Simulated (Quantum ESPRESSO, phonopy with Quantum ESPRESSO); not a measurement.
# PmS (Fm-3m): two roads to the force constants, part 2 of 3

Do displaced supercells give the phonons of PmS (Fm-3m) that linear response gives?

Quantum ESPRESSO 7.5; DFT PBE, scalar-relativistic, plane waves, PseudoDojo norm-conserving, 4f in core pseudopotentials.

So far. Step 3 (Relaxing the cell and atoms): Little changed from the start: no atom moved by 0.005 Å and no cell edge by 0.1 %. Step 4 (Self-consistent run for the response): The cell stands at -0.002 GPa, close enough for phonons. The relaxed cell has a = 5.696 Å (conventional setting).

**5. Linear response on the mesh**

Linear response treats each wavevector in the unit cell, with no supercell; the 2×2×2 mesh fixes the range of the force constants to be had.

ph.in reads:

```
phonons
&INPUTPH
  prefix       = 'x'
  outdir       = './tmp'
  fildyn       = 'x.dyn'
  tr2_ph       = 1.0d-18
  alpha_mix(1) = 0.4
  nmix_ph      = 8
  ldisp        = .true.
  nq1          = 2
  nq2          = 2
  nq3          = 2
/
```

Started as:

```sh
> OMP_NUM_THREADS=1 mpirun -n 4 ph.x -nk 4 -in ph.in > ph.out
```

The log of the run:

```text
[banners, grids, parts of the stress and lines that vanish by symmetry left out]
[banner, memory and clock lines left out]
Program PHONON v.7.5

     ./tmp/x.save/

     IMPORTANT: XC functional enforced from input :
     Exchange-correlation= PBE
                           (   1   4   3   4   0   0   0)
     Any further DFT definition will be discarded
     Please, verify this is what you really want

     G-vector sticks info

     Reading collected, re-writing distributed wavefunctions in ./tmp/

     Dynamical matrices for ( 2, 2, 2)  uniform grid of q-points
     (   3 q-points):
       N         xq(1)         xq(2)         xq(3)
       1   0.000000000   0.000000000   0.000000000
       2   0.500000000  -0.500000000   0.500000000
       3   0.000000000  -1.000000000   0.000000000

     Number and degeneracy of irreps per q-point
       N         xq(1)         xq(2)         xq(3)   N irreps
       1   0.000000000   0.000000000   0.000000000       2
        3   3
       2   0.500000000  -0.500000000   0.500000000       4
        1   2   1   2
       3   0.000000000  -1.000000000   0.000000000       4
        1   1   2   2

     Calculation of q =    0.0000000   0.0000000   0.0000000

Possibly too few bands at point    1   0.00000   0.00000   0.00000

     phonons

     bravais-lattice index     =            2
     lattice parameter (alat)  =      10.7640  a.u.
     unit-cell volume          =     311.7921 (a.u.)^3
     number of atoms/cell      =            2
     number of atomic types    =            2
     kinetic-energy cut-off    =      44.0000  Ry
     charge density cut-off    =     176.0000  Ry
     convergence threshold     =      1.0E-18
     beta                      =       0.4000
     number of iterations used =            8
     Exchange-correlation= PBE
                           (   1   4   3   4   0   0   0)

     celldm(1)=   10.76403  celldm(2)=    0.00000  celldm(3)=    0.00000
     celldm(4)=    0.00000  celldm(5)=    0.00000  celldm(6)=    0.00000

     crystal axes: (cart. coord. in units of alat)
               a(1) = ( -0.5000  0.0000  0.5000 )
               a(2) = (  0.0000  0.5000  0.5000 )
               a(3) = ( -0.5000  0.5000  0.0000 )

     reciprocal axes: (cart. coord. in units 2 pi/alat)
               b(1) = ( -1.0000 -1.0000  1.0000 )
               b(2) = (  1.0000  1.0000  1.0000 )
               b(3) = ( -1.0000  1.0000 -1.0000 )

     Atoms inside the unit cell:

     Cartesian axes

     site n.  atom      mass           positions (alat units)
        1  Pm    144.9128   tau(    1) = (    0.00000    0.00000    0.00000  )
        2  S      32.0600   tau(    2) = (   -0.50000    0.50000    0.50000  )

     Computing dynamical matrix for
                    q = (   0.0000000   0.0000000   0.0000000 )

     49 Sym.Ops. (with q -> -q+G )

     G cutoff =  516.5388  (  12339 G-vectors)     FFT grid: ( 36, 36, 36)

     number of k points=    47  Marzari-Vanderbilt smearing, width (Ry)=  0.0200

     PseudoPot. # 1 for Pm read from file:
     ./pseudo/Pm.upf
     Pseudo is Norm-conserving + core correction, Zval = 11.0
     Using radial grid of 1734 points,  7 beta functions with:
                l(1) =   0
                l(2) =   0
                l(3) =   1
                l(4) =   1
                l(5) =   2
                l(6) =   2
                l(7) =   3

     PseudoPot. # 2 for S  read from file:
     ./pseudo/S.upf
     Pseudo is Norm-conserving + core correction, Zval =  6.0
     Using radial grid of 1148 points,  6 beta functions with:
                l(1) =   0
                l(2) =   0
                l(3) =   1
                l(4) =   1
                l(5) =   2
                l(6) =   2

     Mode symmetry, O_h (m-3m)  point group:

     Atomic displacements:
     There are    2 irreducible representations

     Representation     1      3 modes -  To be done

     Representation     2      3 modes -  To be done

     Alpha used in Ewald sum =   1.7000

     Representation #   1 modes #   1   2   3

     Self-consistent Calculation
      thresh= 1.000E-02 alpha_mix =  0.400 |ddv_scf|^2 =  2.631E-07
      thresh= 5.129E-05 alpha_mix =  0.400 |ddv_scf|^2 =  1.319E-08
      thresh= 1.148E-05 alpha_mix =  0.400 |ddv_scf|^2 =  7.911E-10
      thresh= 2.813E-06 alpha_mix =  0.400 |ddv_scf|^2 =  1.529E-11
      thresh= 3.910E-07 alpha_mix =  0.400 |ddv_scf|^2 =  4.014E-13
      thresh= 6.336E-08 alpha_mix =  0.400 |ddv_scf|^2 =  6.834E-14
      thresh= 2.614E-08 alpha_mix =  0.400 |ddv_scf|^2 =  4.854E-16
      thresh= 2.203E-09 alpha_mix =  0.400 |ddv_scf|^2 =  1.926E-18
      thresh= 1.388E-10 alpha_mix =  0.400 |ddv_scf|^2 =  4.367E-19

     End of self-consistent calculation

     Convergence has been achieved

     Representation #   2 modes #   4   5   6

     Self-consistent Calculation
      thresh= 1.000E-02 alpha_mix =  0.400 |ddv_scf|^2 =  7.224E-07
      thresh= 8.500E-05 alpha_mix =  0.400 |ddv_scf|^2 =  4.795E-08
      thresh= 2.190E-05 alpha_mix =  0.400 |ddv_scf|^2 =  1.929E-09
      thresh= 4.391E-06 alpha_mix =  0.400 |ddv_scf|^2 =  9.452E-11
      thresh= 9.722E-07 alpha_mix =  0.400 |ddv_scf|^2 =  1.147E-12
[...]
End of self-consistent calculation

     Convergence has been achieved

     Number of q in the star =    1
     List of q in the star:
          1   0.000000000   0.000000000   0.000000000

     Diagonalizing the dynamical matrix

     q = (    0.000000000   0.000000000   0.000000000 )

 **************************************************************************
     freq (    1) =      -0.008978 [THz] =      -0.299486 [cm-1]
     freq (    2) =      -0.008978 [THz] =      -0.299486 [cm-1]
     freq (    3) =      -0.008978 [THz] =      -0.299486 [cm-1]
     freq (    4) =       7.756587 [THz] =     258.731885 [cm-1]
     freq (    5) =       7.756587 [THz] =     258.731885 [cm-1]
     freq (    6) =       7.756587 [THz] =     258.731885 [cm-1]
 **************************************************************************

     Mode symmetry, O_h (m-3m)  point group:

     freq (   1-   3) =         -0.3  [cm-1]   --> T_1u G_15  G_4- I
     freq (   4-   6) =        258.7  [cm-1]   --> T_1u G_15  G_4- I

     Calculation of q =    0.5000000  -0.5000000   0.5000000
     [... set-up and bands at k+q left out ...]

     Mode symmetry, D_3d (-3m)  point group:

     Atomic displacements:
     There are    4 irreducible representations

     Representation     1      1 modes -  To be done

     Representation     2      2 modes -  To be done

     Representation     3      1 modes -  To be done

     Representation     4      2 modes -  To be done

     Message from routine init_vloc:
     Interpolation table for Vloc re-allocated

     Alpha used in Ewald sum =   1.7000

     Representation #   1 mode #   1

     Self-consistent Calculation

[...]
End of self-consistent calculation

     Convergence has been achieved

     Representation #   2 modes #   2   3

     Self-consistent Calculation

[...]
End of self-consistent calculation

     Convergence has been achieved

     Representation #   3 mode #   4

     Self-consistent Calculation

[...]
End of self-consistent calculation

     Convergence has been achieved

     Representation #   4 modes #   5   6

     Self-consistent Calculation

[...]
End of self-consistent calculation

     Convergence has been achieved

     Number of q in the star =    4
     List of q in the star:
          1   0.500000000  -0.500000000   0.500000000
          2   0.500000000   0.500000000  -0.500000000
          3  -0.500000000  -0.500000000  -0.500000000
          4   0.500000000  -0.500000000  -0.500000000

     Diagonalizing the dynamical matrix

     q = (    0.500000000  -0.500000000   0.500000000 )

 **************************************************************************
     freq (    1) =       1.861673 [THz] =      62.098716 [cm-1]
     freq (    2) =       3.043392 [THz] =     101.516632 [cm-1]
     freq (    3) =       3.043392 [THz] =     101.516632 [cm-1]
     freq (    4) =       7.748215 [THz] =     258.452649 [cm-1]
     freq (    5) =       7.748215 [THz] =     258.452649 [cm-1]
     freq (    6) =       8.123693 [THz] =     270.977221 [cm-1]
 **************************************************************************

     Mode symmetry, D_3d (-3m)  point group:

     freq (   1-   1) =         62.1  [cm-1]   --> A_2u L_2'
     freq (   2-   3) =        101.5  [cm-1]   --> E_u  L_3'
     freq (   4-   5) =        258.5  [cm-1]   --> E_g  L_3
     freq (   6-   6) =        271.0  [cm-1]   --> A_1g L_1

     Calculation of q =    0.0000000  -1.0000000   0.0000000
     [... set-up and bands at k+q left out ...]

     Mode symmetry, D_4h(4/mmm) point group:

     Atomic displacements:
     There are    4 irreducible representations

     Representation     1      1 modes -  To be done

     Representation     2      1 modes -  To be done

     Representation     3      2 modes -  To be done

     Representation     4      2 modes -  To be done

     Alpha used in Ewald sum =   1.7000

     Representation #   1 mode #   1

     Self-consistent Calculation

[...]
End of self-consistent calculation

     Convergence has been achieved

     Representation #   2 mode #   2

     Self-consistent Calculation

[...]
End of self-consistent calculation

     Convergence has been achieved

     Representation #   3 modes #   3   4

     Self-consistent Calculation

[...]
End of self-consistent calculation

     Convergence has been achieved

     Representation #   4 modes #   5   6

     Self-consistent Calculation

[...]
thresh= 8.461E-06 alpha_mix =  0.400 |ddv_scf|^2 =  2.954E-10

      thresh= 1.719E-06 alpha_mix =  0.400 |ddv_scf|^2 =  4.844E-12

      thresh= 2.201E-07 alpha_mix =  0.400 |ddv_scf|^2 =  2.237E-13

      thresh= 4.730E-08 alpha_mix =  0.400 |ddv_scf|^2 =  1.227E-14

      thresh= 1.108E-08 alpha_mix =  0.400 |ddv_scf|^2 =  5.238E-17

      thresh= 7.237E-10 alpha_mix =  0.400 |ddv_scf|^2 =  9.496E-18

      thresh= 3.082E-10 alpha_mix =  0.400 |ddv_scf|^2 =  8.734E-20

     End of self-consistent calculation

     Convergence has been achieved

     Number of q in the star =    3
     List of q in the star:
          1   0.000000000  -1.000000000   0.000000000
          2  -1.000000000   0.000000000   0.000000000
          3   0.000000000   0.000000000   1.000000000

     Diagonalizing the dynamical matrix

     q = (    0.000000000  -1.000000000   0.000000000 )

 **************************************************************************
     freq (    1) =       2.315413 [THz] =      77.233865 [cm-1]
     freq (    2) =       2.315413 [THz] =      77.233865 [cm-1]
     freq (    3) =       2.437074 [THz] =      81.292025 [cm-1]
     freq (    4) =       7.648668 [THz] =     255.132095 [cm-1]
     freq (    5) =       7.648668 [THz] =     255.132095 [cm-1]
     freq (    6) =       7.770604 [THz] =     259.199446 [cm-1]
 **************************************************************************

     Mode symmetry, D_4h(4/mmm) point group:

     freq (   1-   2) =         77.2  [cm-1]   --> E_u  X_5' M_5'
     freq (   3-   3) =         81.3  [cm-1]   --> A_2u X_4' M_4'
     freq (   4-   5) =        255.1  [cm-1]   --> E_u  X_5' M_5'
     freq (   6-   6) =        259.2  [cm-1]   --> A_2u X_4' M_4'


[key lines of the parts left out:]
the Fermi energy is    12.2167 ev
```

Elapsed: 16 min, on 4 MPI ranks of Arm Neoverse N1, shared host.

This step gave:

```
largest acoustic frequency at the zone centre before the sum rule  : -0.3 cm⁻¹
highest optical zone-centre mode (no LO-TO term)                   : 258.7 cm⁻¹
lowest optical zone-centre mode                                    : 258.7 cm⁻¹
lowest mode on the q mesh (acoustic ones at the zone centre apart) : 62.1 cm⁻¹
```

Frequencies (cm⁻¹) at each irreducible wavevector; negative means imaginary. Frequencies by wavevector:

| q (fractions) | star | mode 1 | mode 2 | mode 3 | mode 4 | mode 5 | mode 6 |
| --- | --- | --- | --- | --- | --- | --- | --- |
| 0 0 0 | 1 | -0.3 | -0.3 | -0.3 | 258.7 | 258.7 | 258.7 |
| 0 0 -0.5 | 4 | 62.1 | 101.5 | 101.5 | 258.4 | 258.4 | 271 |
| 0 -0.5 -0.5 | 3 | 77.23 | 77.23 | 81.29 | 255.1 | 255.1 | 259.2 |

The acoustic modes at Γ come out as far as 0.3 cm⁻¹ from zero, where they should vanish, a small numerical error.

**6. Force constants in real space**

The dynamical matrices of the mesh are Fourier-transformed to force constants in real space.

q2r.in reads:

```
&INPUT
  fildyn = 'x.dyn'
  zasr   = 'simple'
  flfrc  = 'x.fc'
/
```

Started as:

```sh
> q2r.x < q2r.in > q2r.out
```

The log of the run:

```text
[banners, grids, parts of the stress and lines that vanish by symmetry left out]
[banner, memory and clock lines left out]
Program Q2R v.7.5

  reading grid info from file x.dyn0

  reading force constants from file x.dyn1
  Dielectric Tensor not found
  nqs=            1
 q=   0.00000000  0.00000000  0.00000000
  reading force constants from file x.dyn2
  nqs=            4
 q=   0.50000000 -0.50000000  0.50000000
[...]
reading force constants from file x.dyn3
  nqs=            3
[...]
q=  -1.00000000  0.00000000  0.00000000
 q=   0.00000000  0.00000000  1.00000000

      q-space grid ok, #points =    8

      fft-check success (sum of imaginary terms < 10^-12)
```

The job ended after 0.74 s (1 thread).

**7. Dispersion**

From the force constants any wavevector is cheap; points of the mesh come back as solved, but for the sum rule and, in polar crystals, the LO-TO term at Γ; the rest is interpolation.

matdyn.in reads:

```
&INPUT
  asr              = 'simple'
  flfrc            = 'x.fc'
  flfrq            = 'x.freq'
  flvec            = 'x.modes'
  q_in_band_form   = .true.
  q_in_cryst_coord = .true.
/
8
  0.0000000   0.0000000   0.0000000  12  ! GAMMA
 -0.0000000   0.5000000   0.5000000  12  ! X
 -0.0000000   0.6250000   0.3750000   1  ! U
 -0.3750000   0.3750000  -0.0000000  12  ! K
  0.0000000   0.0000000   0.0000000  12  ! GAMMA
 -0.0000000   0.5000000  -0.0000000  12  ! L
 -0.2500000   0.5000000   0.2500000  12  ! W
 -0.0000000   0.5000000   0.5000000   1  ! X
```

Started as:

```sh
> matdyn.x -in matdyn.in > matdyn.out
```

The log of the run:

```text
[banner, memory and clock lines left out]
Program MATDYN v.7.5

 mass for atomic type   1 not given; uses mass from file x.fc
 mass for atomic type   2 not given; uses mass from file x.fc
     Message from routine matdyn:
     Z* not found in file x.fc, TO-LO splitting at q=0 will be absent!
     Message from routine matdyn:
     Z* not found in file x.fc, TO-LO splitting at q=0 will be absent!

Note: The following floating-point exceptions are signalling: IEEE_UNDERFLOW_FLAG
```

Wall time 0.7 s (1 thread).

Read from the output:

```yaml
lowest_frequency_on_the_path: 0 cm⁻¹
mean_frequency: 169.3 cm⁻¹
widest_gap_in_the_phonon_spectrum: 109, 248.1 cm⁻¹
debye_temperature_second_moment: 357 K
logarithmic_mean_frequency: 140.9 cm⁻¹
```

Matdyn.x, sum rule simple. Phonon branches along the path, in cm⁻¹:

| point | branch 1 | branch 2 | branch 3 | branch 4 | branch 5 | branch 6 |
| --- | --- | --- | --- | --- | --- | --- |
| Γ | 0 | 0 | 0 | 259 | 259 | 259 |
| halfway | 48 | 48 | 103 | 249 | 262 | 262 |
| X | 77 | 77 | 81 | 255 | 255 | 259 |
| halfway | 79 | 80 | 83 | 255 | 256 | 261 |
| U | 73 | 86 | 96 | 254 | 257 | 264 |
| jump to K | 73 | 86 | 96 | 254 | 257 | 264 |
| halfway | 42 | 78 | 98 | 252 | 259 | 267 |
| Γ | 0 | 0 | 0 | 259 | 259 | 259 |
| halfway | 53 | 74 | 74 | 258 | 258 | 263 |
| L | 62 | 102 | 102 | 258 | 258 | 271 |
| halfway | 70 | 89 | 104 | 254 | 261 | 266 |
| W | 73 | 73 | 108 | 248 | 263 | 263 |
| halfway | 75 | 78 | 94 | 252 | 259 | 262 |
| X | 77 | 77 | 81 | 255 | 255 | 259 |

The phonon branches as a text plot (rows in cm⁻¹):

```
    265 |  *******     **************     **********************
    254 |*************************************************  *****
    243 |                                                 **
    231 |
    220 |
    209 |
    198 |
    186 |
    175 |
    164 |
    152 |
    141 |
    130 |
    119 |
    107 |      ***        ******                   **********
     96 |     *   *      *      *              *******       *
     85 |    *     ************* *           **       **      ***
     73 |         ***** ****    ***         *        ************
     62 |   *    *          **    **       * ********
     51 |  *   **             **   *      ***
     40 |     *                 **  *    **
     28 | * **                    ***   **
     17 |  *                        *** *
      6 |**                          ***
         Γ           X  U|K            Γ         L        W     X
```

Lowest modes at the softest wavevector of the mesh; phase exp(i q.(R + tau)). Modes at q = (0.500, 0.000, 0.000), with each element's share of the kinetic energy:

| mode | frequency (cm⁻¹) | Pm % | S % |
| --- | --- | --- | --- |
| 1 | 62.1 | 100 | 0 |
| 2 | 101.5 | 100 | 0 |
| 3 | 101.5 | 100 | 0 |
| 4 | 258.4 | 0 | 100 |
| 5 | 258.4 | 0 | 100 |
| 6 | 271.0 | 0 | 100 |

Displacements in mode 1 (62.1 cm⁻¹), the largest set to 1, in the home cell:
```
Pm1  1.00  1.00 -1.00
S2   0.00  0.00  0.00
```

Displacements in mode 6 (271.0 cm⁻¹), the largest set to 1, in the home cell:
```
Pm1  0.00  0.00  0.00
S2  -1.00 -1.00  1.00
```

Force constants by pair (phonopy on the run's constants); pairs near half the supercell's span include their periodic images. Pair force constants, by row:

| atom | neighbour | distance (Å) | third of the trace (eV/Å²) | along the pair's line (eV/Å²) |
| --- | --- | --- | --- | --- |
| Pm1 | itself | 0 | 5.61 | – |
| Pm1 | S | 2.848 | -1.025 | -2.606 |
| Pm1 | Pm | 4.028 | -0.0685 | 0.5312 |
| Pm1 | S | 4.933 | -0.1553 | -0.1553 |
| Pm1 | Pm | 5.696 | 1.264 | 1.264 |
| S2 | itself | 0 | 7.476 | – |
| S2 | Pm | 2.848 | -1.025 | -2.606 |
| S2 | S | 4.028 | -0.0589 | -0.222 |
| S2 | Pm | 4.933 | -0.1553 | -0.1553 |
| S2 | S | 5.696 | -0.6598 | -0.6598 |

Harmonic mean-square displacement, third of the trace. Mean-square displacements:

| T (K) | Pm1 U_eq (Å²) | S2 U_eq (Å²) |
| --- | --- | --- |
| 0 | 0.00151 | 0.00243 |
| 100 | 0.00349 | 0.00351 |
| 300 | 0.00975 | 0.00779 |
| 600 | 0.01936 | 0.01497 |

Mode patterns, pair constants, displacements and means over the zone were worked out by phonopy from the force constants of q2r.x.

All branches are real along the path.

**8. Sums over the zone**

Sums over the zone need many more wavevectors than were solved, so the interpolation is sampled on a dense mesh.

matdyn.in reads:

```
&INPUT
  asr    = 'simple'
  flfrc  = 'x.fc'
  dos    = .true.
  fldos  = 'x.dos'
  nk1    = 14
  nk2    = 14
  nk3    = 14
  deltaE = 1.0
/
```

Started as:

```sh
> matdyn.x -in matdyn.in > matdyn.out
```

The log of the run:

```text
[banner, memory and clock lines left out]
Program MATDYN v.7.5

 mass for atomic type   1 not given; uses mass from file x.fc
 mass for atomic type   2 not given; uses mass from file x.fc
     Message from routine matdyn:
     Z* not found in file x.fc, TO-LO splitting at q=0 will be absent!

Note: The following floating-point exceptions are signalling: IEEE_UNDERFLOW_FLAG
```

The job ended after 3.7 s (1 thread).

Numbers from this step:

- share of modes beyond 3i cm⁻¹ on the dense interpolated mesh: 0
- zero-point energy per atom: 31.8 meV
- heat capacity at 300 K: 23.27 J/(mol atoms K)
- vibrational entropy at 300 K: 35.28 J/(mol atoms K)

The phonon density of states has structure finer than the step of the table below, so its rows give means over 10 cm⁻¹, whole bins alone (the curve runs from 0 to 271 cm⁻¹). Peaks (cm⁻¹: height): total 102.0: 0.108, 252.0: 0.204, 260.0: 0.667; Pm 72.0: 0.0572, 87.0: 0.0682, 102.0: 0.106, 260.0: 0.0330; S 252.0: 0.200, 260.0: 0.634.

Tetrahedra. Phonon density of states against wavenumber; means over each step; values in 1/cm⁻¹/cell:

| wavenumber (cm⁻¹) | total | Pm | S |
| --- | --- | --- | --- |
| 10 | 1.3e-4 | 1.0e-4 | 2.2e-5 |
| 20 | 0.00166 | 0.00139 | 2.8e-4 |
| 30 | 0.00391 | 0.00332 | 5.9e-4 |
| 40 | 0.00854 | 0.00741 | 0.00113 |
| 50 | 0.0169 | 0.0151 | 0.00186 |
| 60 | 0.0366 | 0.0337 | 0.00281 |
| 70 | 0.0558 | 0.0513 | 0.00451 |
| 80 | 0.0497 | 0.0460 | 0.00365 |
| 90 | 0.0474 | 0.0453 | 0.00204 |
| 100 | 0.0665 | 0.0650 | 0.00143 |
| 110 | 0.0143 | 0.0141 | 1.4e-4 |
| 120 | 0 | 0 | 0 |
| 130 | 0 | 0 | 0 |
| 140 | 0 | 0 | 0 |
| 150 | 0 | 0 | 0 |
| 160 | 0 | 0 | 0 |
| 170 | 0 | 0 | 0 |
| 180 | 0 | 0 | 0 |
| 190 | 0 | 0 | 0 |
| 200 | 0 | 0 | 0 |
| 210 | 0 | 0 | 0 |
| 220 | 0 | 0 | 0 |
| 230 | 0 | 0 | 0 |
| 240 | 0 | 0 | 0 |
| 250 | 0.0789 | 0.00250 | 0.0764 |
| 260 | 0.185 | 0.0130 | 0.172 |

Harmonic thermodynamic functions per atom, summed over the density of states scaled to three modes an atom; melting is ignored. Thermodynamic functions:

| T (K) | F_vib (meV/atom) | S (J/mol-atom/K) | C_V (J/mol-atom/K) |
| --- | --- | --- | --- |
| 0 | 31.8 | 0 | 0 |
| 50 | 30.96 | 5.038 | 8.444 |
| 100 | 26.21 | 13.18 | 15.39 |
| 200 | 5.4 | 26.17 | 21.48 |
| 300 | -26.69 | 35.28 | 23.27 |
| 400 | -66.94 | 42.09 | 23.97 |
| 500 | -113.4 | 47.47 | 24.31 |
| 600 | -165 | 51.93 | 24.5 |
| 700 | -220.8 | 55.71 | 24.62 |
| 800 | -280.3 | 59 | 24.69 |
| 900 | -343 | 61.92 | 24.75 |
| 1000 | -408.6 | 64.53 | 24.78 |

At 300 K the heat capacity has reached 93 % of the Dulong-Petit value.

(Part 2 of 3 ends here.)

[Host names and launcher messages were left out of these logs when they were recorded.]

[Logs are printed without paths, hosts, clocks, repeated set-up lines and the standing remarks that a program may print on its own settings, such as how far it seeks lower states.]

[Hosts, paths, dates, database ids (printed as entryN), source tags and the programs' standing remarks are cut or masked in the printed files.]
